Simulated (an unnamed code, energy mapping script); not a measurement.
# MnPt: energy mapping under PBEsol

Wanted: the magnetic order of MnPt, its couplings and an estimate of its ordering temperature, by PBEsol.

Method: PBEsol; plane waves, collinear spin, no spin–orbit coupling, in the unnamed code.

**What experiment says.**

“Crystal and magnetic structure of antiferromagnetic Mn2PtPd” (2020, arxiv:2003.11569) quotes from earlier work for MnPt, L1_0 (CuAu-I type) (bulk crystal): ordering temperature (Neel temperature) 970 K [literature value quoted for comparison; sample details not given].

Most raw output is cut from this account.

In doubt: warnings of the run leave room for a lower electronic state (steps 2, 4, 6, 8, 10, 12), so energies may not be the lowest and differences between runs may mislead.

## 1. The starting structure

It takes space group P4/mmm (No. 123, tetragonal). The conventional cell has a = 2.830 Å, b = 2.830 Å, c = 3.660 Å, α = 90.00°, β = 90.00°, γ = 90.00°. Nearest to Mn lie 8 Pt at 2.71 Å and 4 Mn at 2.83 Å. Nearest to Pt lie 8 Mn at 2.71 Å and 4 Pt at 2.83 Å. Farther neighbours are not listed.

Structure file:

```cif
data_structure
_symmetry_space_group_name_H-M 'P 1'
_symmetry_Int_Tables_number 1
_cell_length_a 2.8300
_cell_length_b 2.8300
_cell_length_c 3.6600
_cell_angle_alpha 90.000
_cell_angle_beta 90.000
_cell_angle_gamma 90.000
_cell_volume 29.31
loop_
_atom_site_label
_atom_site_type_symbol
_atom_site_fract_x
_atom_site_fract_y
_atom_site_fract_z
_atom_site_occupancy
Mn1 Mn 0.00000 0.00000 0.00000 1
Pt2 Pt 0.50000 0.50000 0.50000 1
```

No correction acts on the open shell here, which makes this the cheap baseline.

## 2. Order 1: parallel, cell A of 4 atoms

The parallel order is the zero of energy for this cell and mesh.

File input.yaml:

```yaml
crystal:
  lattice:
    - [-2.83, 0.0, 0.0]
    - [0.0, 2.83, 3.66]
    - [0.0, 2.83, -3.66]
  atoms:
    - { symbol: Mn, position: [0.0, 0.0, 0.0], spin: 3.5 }
    - { symbol: Mn, position: [0.0, 0.5, 0.5], spin: 3.5 }
    - { symbol: Pt, position: [0.5, 0.5, 0.0] }
    - { symbol: Pt, position: [0.5, 0.0, 0.5] }
magnetization:
  spin_polarized: true
kpoints:
  mp_grid: { grid: [15, 10, 10] }
hamiltonian:
  xc: pbesol
scf:
  occupations: { method: fermi_dirac, width: 0.1 }
output:
  eigenvalues: true
```

Run with:

```
$ dft run input.yaml --threads 8 --pin off --max-ram 61440MiB --backend cuda --events-out ev --progress --plain --runs-dir out --max-vram 78GiB
```

The job ended after 5.5 s (1 × NVIDIA GB200 with 8 threads of Arm Neoverse V2, shared host; peak memory 1.2 GiB).

Spin moment in the sphere by atom:

```tsv
atom	spin moment in the sphere (μB)
Mn1	3.68
Mn2	3.68
Pt3	0.35
Pt4	0.35
```

The run ends ferromagnetic.

## 3. Compensated +− start in cell A (4 atoms)

This order reverses 2 of the 4 neighbours at 2.83 Å, 2 of the 2 neighbours at 3.66 Å and 4 of the 4 neighbours at 4.00 Å, counted for an average magnetic atom.

input.yaml, as its differences from that of step 2:

```diff
@@ -7,3 +7,3 @@
     - { symbol: Mn, position: [0.0, 0.0, 0.0], spin: 3.5 }
-    - { symbol: Mn, position: [0.0, 0.5, 0.5], spin: 3.5 }
+    - { symbol: Mn, position: [0.0, 0.5, 0.5], spin: -3.5 }
     - { symbol: Pt, position: [0.5, 0.5, 0.0] }
```

Run time: 3.7 s. Hardware: 1 × NVIDIA GB200 with 8 threads; peak memory 1.2 GiB; 15 s of CPU time.

Spin moment in the sphere by atom:

```tsv
atom	spin moment in the sphere (μB)
Mn1	3.64
Mn2	-3.64
Pt3	0.00
Pt4	0.00
```

The run ends antiferromagnetic, 55.31 meV a magnetic atom below the parallel order of its cell (energies taken at zero occupation width, not the printed F).

## 4. Parallel start in cell B (4 atoms)

A new cell needs its own zero of energy.

This run holds the same structure in another cell (b 4.626 → 2.830 Å, c 4.626 → 7.320 Å, α 104.6 → 90.0°).

input.yaml, the sections that differ from step 3:

```yaml
crystal:
  lattice:
    - [2.83, 0.0, 0.0]
    - [0.0, 2.83, 0.0]
    - [0.0, 0.0, 7.32]
  atoms:
    - { symbol: Mn, position: [0.0, 0.0, 0.0], spin: 3.5 }
    - { symbol: Mn, position: [0.0, 0.0, 0.5], spin: 3.5 }
    - { symbol: Pt, position: [0.5, 0.5, 0.25] }
    - { symbol: Pt, position: [0.5, 0.5, 0.75] }
kpoints:
  mp_grid: { grid: [15, 15, 6] }
# magnetization, hamiltonian, scf, output: as in step 3
```

It took 2.8 s on 1 × NVIDIA GB200 with 8 threads; peak memory 1.1 GiB; 11 s of CPU time.

The run ends ferromagnetic. For each magnetic atom its energy differs from the parallel run of the first cell by 0.52 meV, an error that one common reference would have brought in.

## 5. Run 4 (compensated +−; cell B, 4 atoms)

This order reverses 0 of the 4 neighbours at 2.83 Å, 2 of the 2 neighbours at 3.66 Å and 0 of the 4 neighbours at 4.00 Å, counted for an average magnetic atom.

input.yaml, as its differences from that of step 4:

```diff
@@ -7,3 +7,3 @@
     - { symbol: Mn, position: [0.0, 0.0, 0.0], spin: 3.5 }
-    - { symbol: Mn, position: [0.0, 0.0, 0.5], spin: 3.5 }
+    - { symbol: Mn, position: [0.0, 0.0, 0.5], spin: -3.5 }
     - { symbol: Pt, position: [0.5, 0.5, 0.25] }
```

It took 2.9 s on 1 × NVIDIA GB200 with 8 threads; peak memory 1.2 GiB; 12 s of CPU time.

The run ends antiferromagnetic, 59.78 meV a magnetic atom below the parallel order of its cell (energies taken at zero occupation width, not the printed F).

## 6. Parallel start in cell C (4 atoms)

The parallel order again, as the reference for this cell.

This run holds the same structure in another cell (a 2.830 → 3.660 Å, b 2.830 → 4.002 Å, c 7.320 → 4.002 Å).

input.yaml, the sections that differ from step 5:

```yaml
crystal:
  lattice:
    - [0.0, 0.0, -3.66]
    - [2.83, 2.83, 0.0]
    - [2.83, -2.83, 0.0]
  atoms:
    - { symbol: Mn, position: [0.0, 0.0, 0.0], spin: 3.5 }
    - { symbol: Mn, position: [0.0, 0.5, 0.5], spin: 3.5 }
    - { symbol: Pt, position: [0.5, 0.5, 0.0] }
    - { symbol: Pt, position: [0.5, 0.0, 0.5] }
kpoints:
  mp_grid: { grid: [12, 11, 11] }
# magnetization, hamiltonian, scf, output: as in step 5
```

It took 3 s on 1 × NVIDIA GB200 with 8 threads; peak memory 1.2 GiB; 12 s of CPU time.

The run ends ferromagnetic. For each magnetic atom its energy differs from the parallel run of the first cell by 1.19 meV, an error that one common reference would have brought in.

## 7. Order 6: compensated +−, cell C of 4 atoms

This order reverses 4 of the 4 neighbours at 2.83 Å, 0 of the 2 neighbours at 3.66 Å and 0 of the 4 neighbours at 4.00 Å, counted for an average magnetic atom.

input.yaml, as its differences from that of step 6:

```diff
@@ -7,3 +7,3 @@
     - { symbol: Mn, position: [0.0, 0.0, 0.0], spin: 3.5 }
-    - { symbol: Mn, position: [0.0, 0.5, 0.5], spin: 3.5 }
+    - { symbol: Mn, position: [0.0, 0.5, 0.5], spin: -3.5 }
     - { symbol: Pt, position: [0.5, 0.5, 0.0] }
```

It took 2.6 s on 1 × NVIDIA GB200 with 8 threads; peak memory 1.1 GiB.

The run ends antiferromagnetic, 357.86 meV a magnetic atom below the parallel order of its cell (energies taken at zero occupation width, not the printed F).

## 8. Parallel start in cell D (4 atoms)

This run holds the same structure in another cell (a 3.660 → 4.002 Å, c 4.002 → 4.626 Å, α 90.0 → 115.6°, β 90.0 → 115.6°).

input.yaml, the sections that differ from step 7:

```yaml
crystal:
  lattice:
    - [2.83, 2.83, 0.0]
    - [2.83, -2.83, 0.0]
    - [-2.83, 0.0, -3.66]
  atoms:
    - { symbol: Mn, position: [0.0, 0.0, 0.0], spin: 3.5 }
    - { symbol: Mn, position: [0.5, 0.5, 0.0], spin: 3.5 }
    - { symbol: Pt, position: [0.25, 0.75, 0.5] }
    - { symbol: Pt, position: [0.75, 0.25, 0.5] }
kpoints:
  mp_grid: { grid: [12, 12, 12] }
# magnetization, hamiltonian, scf, output: as in step 7
```

Elapsed: 3.7 s, on 1 × NVIDIA GB200 with 8 threads; peak memory 1.1 GiB; 17 s of CPU time.

The run ends ferromagnetic. For each magnetic atom its energy differs from the parallel run of the first cell by 0.58 meV, an error that one common reference would have brought in.

## 9. Order 8: compensated +−, cell D of 4 atoms

This order reverses 4 of the 4 neighbours at 2.83 Å, 2 of the 2 neighbours at 3.66 Å and 0 of the 4 neighbours at 4.00 Å, counted for an average magnetic atom.

input.yaml, as its differences from that of step 8:

```diff
@@ -7,3 +7,3 @@
     - { symbol: Mn, position: [0.0, 0.0, 0.0], spin: 3.5 }
-    - { symbol: Mn, position: [0.5, 0.5, 0.0], spin: 3.5 }
+    - { symbol: Mn, position: [0.5, 0.5, 0.0], spin: -3.5 }
     - { symbol: Pt, position: [0.25, 0.75, 0.5] }
```

Wall time 2.7 s (1 × NVIDIA GB200 with 8 threads); peak memory 1.1 GiB.

The run ends antiferromagnetic, 270.48 meV a magnetic atom below the parallel order of its cell (energies taken at zero occupation width, not the printed F).

## 10. Order 9: parallel, cell E of 4 atoms

This run holds the same structure in another cell (a 4.002 → 2.830 Å, b 4.002 → 3.660 Å, c 4.626 → 5.660 Å, α 115.6 → 90.0°, β 115.6 → 90.0°).

input.yaml, the sections that differ from step 9:

```yaml
crystal:
  lattice:
    - [-2.83, 0.0, 0.0]
    - [0.0, 0.0, -3.66]
    - [0.0, -5.66, 0.0]
  atoms:
    - { symbol: Mn, position: [0.0, 0.0, 0.5], spin: 3.5 }
    - { symbol: Mn, position: [0.0, 0.0, 0.0], spin: 3.5 }
    - { symbol: Pt, position: [0.5, 0.5, 0.25] }
    - { symbol: Pt, position: [0.5, 0.5, 0.75] }
kpoints:
  mp_grid: { grid: [15, 12, 8] }
# magnetization, hamiltonian, scf, output: as in step 9
```

Elapsed: 4.7 s, on 1 × NVIDIA GB200 with 8 threads; peak memory 1.2 GiB; 22 s of CPU time.

The run ends ferromagnetic. For each magnetic atom its energy differs from the parallel run of the first cell by 1.68 meV, an error that one common reference would have brought in.

## 11. Order 10: compensated +−, cell E of 4 atoms

This order reverses 2 of the 4 neighbours at 2.83 Å, 0 of the 2 neighbours at 3.66 Å and 4 of the 4 neighbours at 4.00 Å, counted for an average magnetic atom.

input.yaml, as its differences from that of step 10:

```diff
@@ -7,3 +7,3 @@
     - { symbol: Mn, position: [0.0, 0.0, 0.5], spin: 3.5 }
-    - { symbol: Mn, position: [0.0, 0.0, 0.0], spin: 3.5 }
+    - { symbol: Mn, position: [0.0, 0.0, 0.0], spin: -3.5 }
     - { symbol: Pt, position: [0.5, 0.5, 0.25] }
```

It took 3.9 s on 1 × NVIDIA GB200 with 8 threads; peak memory 1.2 GiB; 17 s of CPU time.

The run ends antiferromagnetic, 230.76 meV a magnetic atom below the parallel order of its cell (energies taken at zero occupation width, not the printed F).

## 12. Parallel start in cell F (6 atoms)

input.yaml, the sections that differ from step 11:

```yaml
crystal:
  lattice:
    - [2.83, 0.0, 0.0]
    - [0.0, 2.83, 0.0]
    - [0.0, 0.0, 10.98]
  atoms:
    - { symbol: Mn, position: [0.0, 0.0, 0.0], spin: 3.5 }
    - { symbol: Mn, position: [0.0, 0.0, 0.333333333], spin: 3.5 }
    - { symbol: Mn, position: [0.0, 0.0, 0.666666667], spin: 3.5 }
    - { symbol: Pt, position: [0.5, 0.5, 0.166666667] }
    - { symbol: Pt, position: [0.5, 0.5, 0.5] }
    - { symbol: Pt, position: [0.5, 0.5, 0.833333333] }
kpoints:
  mp_grid: { grid: [15, 15, 4] }
# magnetization, hamiltonian, scf, output: as in step 11
```

The job ended after 3.5 s (1 × NVIDIA GB200 with 8 threads; peak memory 1.2 GiB).

The run ends ferromagnetic. For each magnetic atom its energy differs from the parallel run of the first cell by 0.52 meV, an error that one common reference would have brought in.

## 13. Run 12 (uncompensated ++−; cell F, 6 atoms)

This order reverses 0 of the 4 neighbours at 2.83 Å, 1.33 of the 2 neighbours at 3.66 Å and 0 of the 4 neighbours at 4.00 Å, counted for an average magnetic atom.

input.yaml, as its differences from that of step 12:

```diff
@@ -8,3 +8,3 @@
     - { symbol: Mn, position: [0.0, 0.0, 0.333333333], spin: 3.5 }
-    - { symbol: Mn, position: [0.0, 0.0, 0.666666667], spin: 3.5 }
+    - { symbol: Mn, position: [0.0, 0.0, 0.666666667], spin: -3.5 }
     - { symbol: Pt, position: [0.5, 0.5, 0.166666667] }
```

Wall time 3.4 s (1 × NVIDIA GB200 with 8 threads); peak memory 1.2 GiB.

The run ends ferrimagnetic, 36.18 meV a magnetic atom below the parallel order of its cell (energies taken at zero occupation width, not the printed F).

## 14. Mapping onto a Heisenberg model

Each energy difference is a sum of couplings weighted by the pairs that the order reverses. A few near shells are fitted to the differences by least squares. Energies are those extrapolated to zero occupation width, not the free energies F.

The orders that converged (zero: parallel moments in the same cell):

```tsv
order	atoms	energy (meV a magnetic atom)	moments (μB)	moments kept as typed	opposed neighbours at 2.83, 3.66, 4.00 Å
parallel in cell A	4	0.00	3.68	yes	0, 0, 0
compensated +− in cell A	4	-55.31	3.64	yes	2, 2, 4
parallel in cell B	4	0.00	3.68	yes	0, 0, 0
compensated +− in cell B	4	-59.78	3.70	yes	0, 2, 0
parallel in cell C	4	0.00	3.68	yes	0, 0, 0
compensated +− in cell C	4	-357.86	3.67	yes	4, 0, 0
parallel in cell D	4	0.00	3.68	yes	0, 0, 0
compensated +− in cell D	4	-270.48	3.61	yes	4, 2, 0
parallel in cell E	4	0.00	3.68	yes	0, 0, 0
compensated +− in cell E	4	-230.76	3.65	yes	2, 0, 4
parallel in cell F	6	0.00	3.68	yes	0, 0, 0
uncompensated ++− in cell F	6	-36.18	3.68 to 3.72	yes	0, 1.33, 0
```

The Heisenberg fit (each pair counts twice, positive J is ferromagnetic):

```tsv
pair	distance (Å)	neighbours	J (meV)
Mn–Mn	2.83	4	-35.6
Mn–Mn	3.66	2	23.8
Mn–Mn	4.00	4	3.57
Mn–Mn	4.63	8	-4.55
Mn–Mn	5.42	8	-5.02
```

These orders cannot tell some unfitted shells from fitted ones: the value at 2.83 Å holds J(2.83) + 2 J(6.33) and the value at 3.66 Å holds J(3.66) + 4 J(6.74); other unfitted shells add to the values wholly or in part.

Adding the shell at 7.31 Å gives -36, 24, 3.6, -7.4, -5.1 and 1.4 meV and a mean-field temperature of 1571 K, an exact solve that tests nothing.

In mean field these couplings order at 1551 K, at q = (0.50, 0.50, 0.00) in fractions of the conventional cell's reciprocal vectors, and give a Curie–Weiss temperature of -1217 K.

## 15. Monte Carlo

Mean field ignores fluctuations and overstates the ordering temperature, so the model is also sampled. The heat capacity peaks where order sets in.

Classical unit spins with these couplings on 6×6×6 copies of a cell that holds the lowest order (432 spins), heat-bath sweeps, cooled from random directions, 400 sweeps to settle and 1200 measured at each temperature.

```tsv
T (K)	order along the lowest pattern	net moment	heat capacity (k_B a spin)
186	0.94	0.01	1.11
318	0.90	0.01	1.16
517	0.82	0.02	1.32
649	0.76	0.02	1.29
781	0.69	0.02	1.51
979	0.53	0.03	2.08
1112	0.34	0.03	1.92
1244	0.18	0.03	0.91
1376	0.12	0.03	0.63
1574	0.10	0.03	0.36
1707	0.09	0.03	0.33
```

The smoothed heat capacity peaks at 1012 K.

## 16. Results

* lowest order tried: compensated +− in cell C
* largest fitted value (a combination of shells), Mn–Mn at 2.83 Å: -35.6 meV
* ordering temperature, mean field: 1551 K
* heat-capacity peak, Monte Carlo: 1012 K

**Reading.** Of the orders tried, MnPt prefers the order “compensated +− in cell C” under PBEsol, with 4 of 4 neighbours at 2.83 Å, 0 of 2 neighbours at 3.66 Å and 0 of 4 neighbours at 4.00 Å opposed, and the heat capacity of the fitted model peaks near 1012 K (Monte Carlo, classical spins). The largest fitted value is -36 meV, at 2.83 Å. It is a combination of shells that these orders cannot split, so neither its size nor its sign can be laid on that pair alone. No fitted order reverses the pairs at 5.66 Å, so their coupling is unknown and is set to zero in the model. With 6 differences for 5 couplings the fit misses by 2.5 meV at most, a small part of the spread. In the fitted orders moments change by up to 2.1 % against the parallel run of the same cell, so their size stays put. Every order is gapless on its mesh at this level. In a metal exchange reaches farther, and a short model of fixed moments is less apt. Monte Carlo puts the peak at 0.65 of the mean-field temperature, since mean field leaves out fluctuations. In tests on simple cubic and body-centred models such peaks lay 5 to 6 % under the bulk value.

Calculation against experiment:

| quantity | measured | PBEsol, Monte Carlo |
| --- | --- | --- |
| ordering temperature (spin model) (K) | 970 | 1012 (+4.3 %) |

Measured values from arxiv:2003.11569 (2020).

How well it matches: The ordering temperature is off by +4.3 %. No cell relaxation is part of this session.

[Logs and program files are shortened in this print: banners, set-up blocks, solver, clock and traceback lines can be left out without a mark of their own.]

[Logs are printed without paths, hosts, clocks, repeated set-up lines and the standing remarks that a program may print on its own settings, such as how far it seeks lower states.]

[Hosts, paths, dates, database ids (printed as entryN), source tags and the programs' standing remarks are cut or masked in the printed files.]

[Where a cell is said to come from a database of computed structures, the database is the Materials Project.]
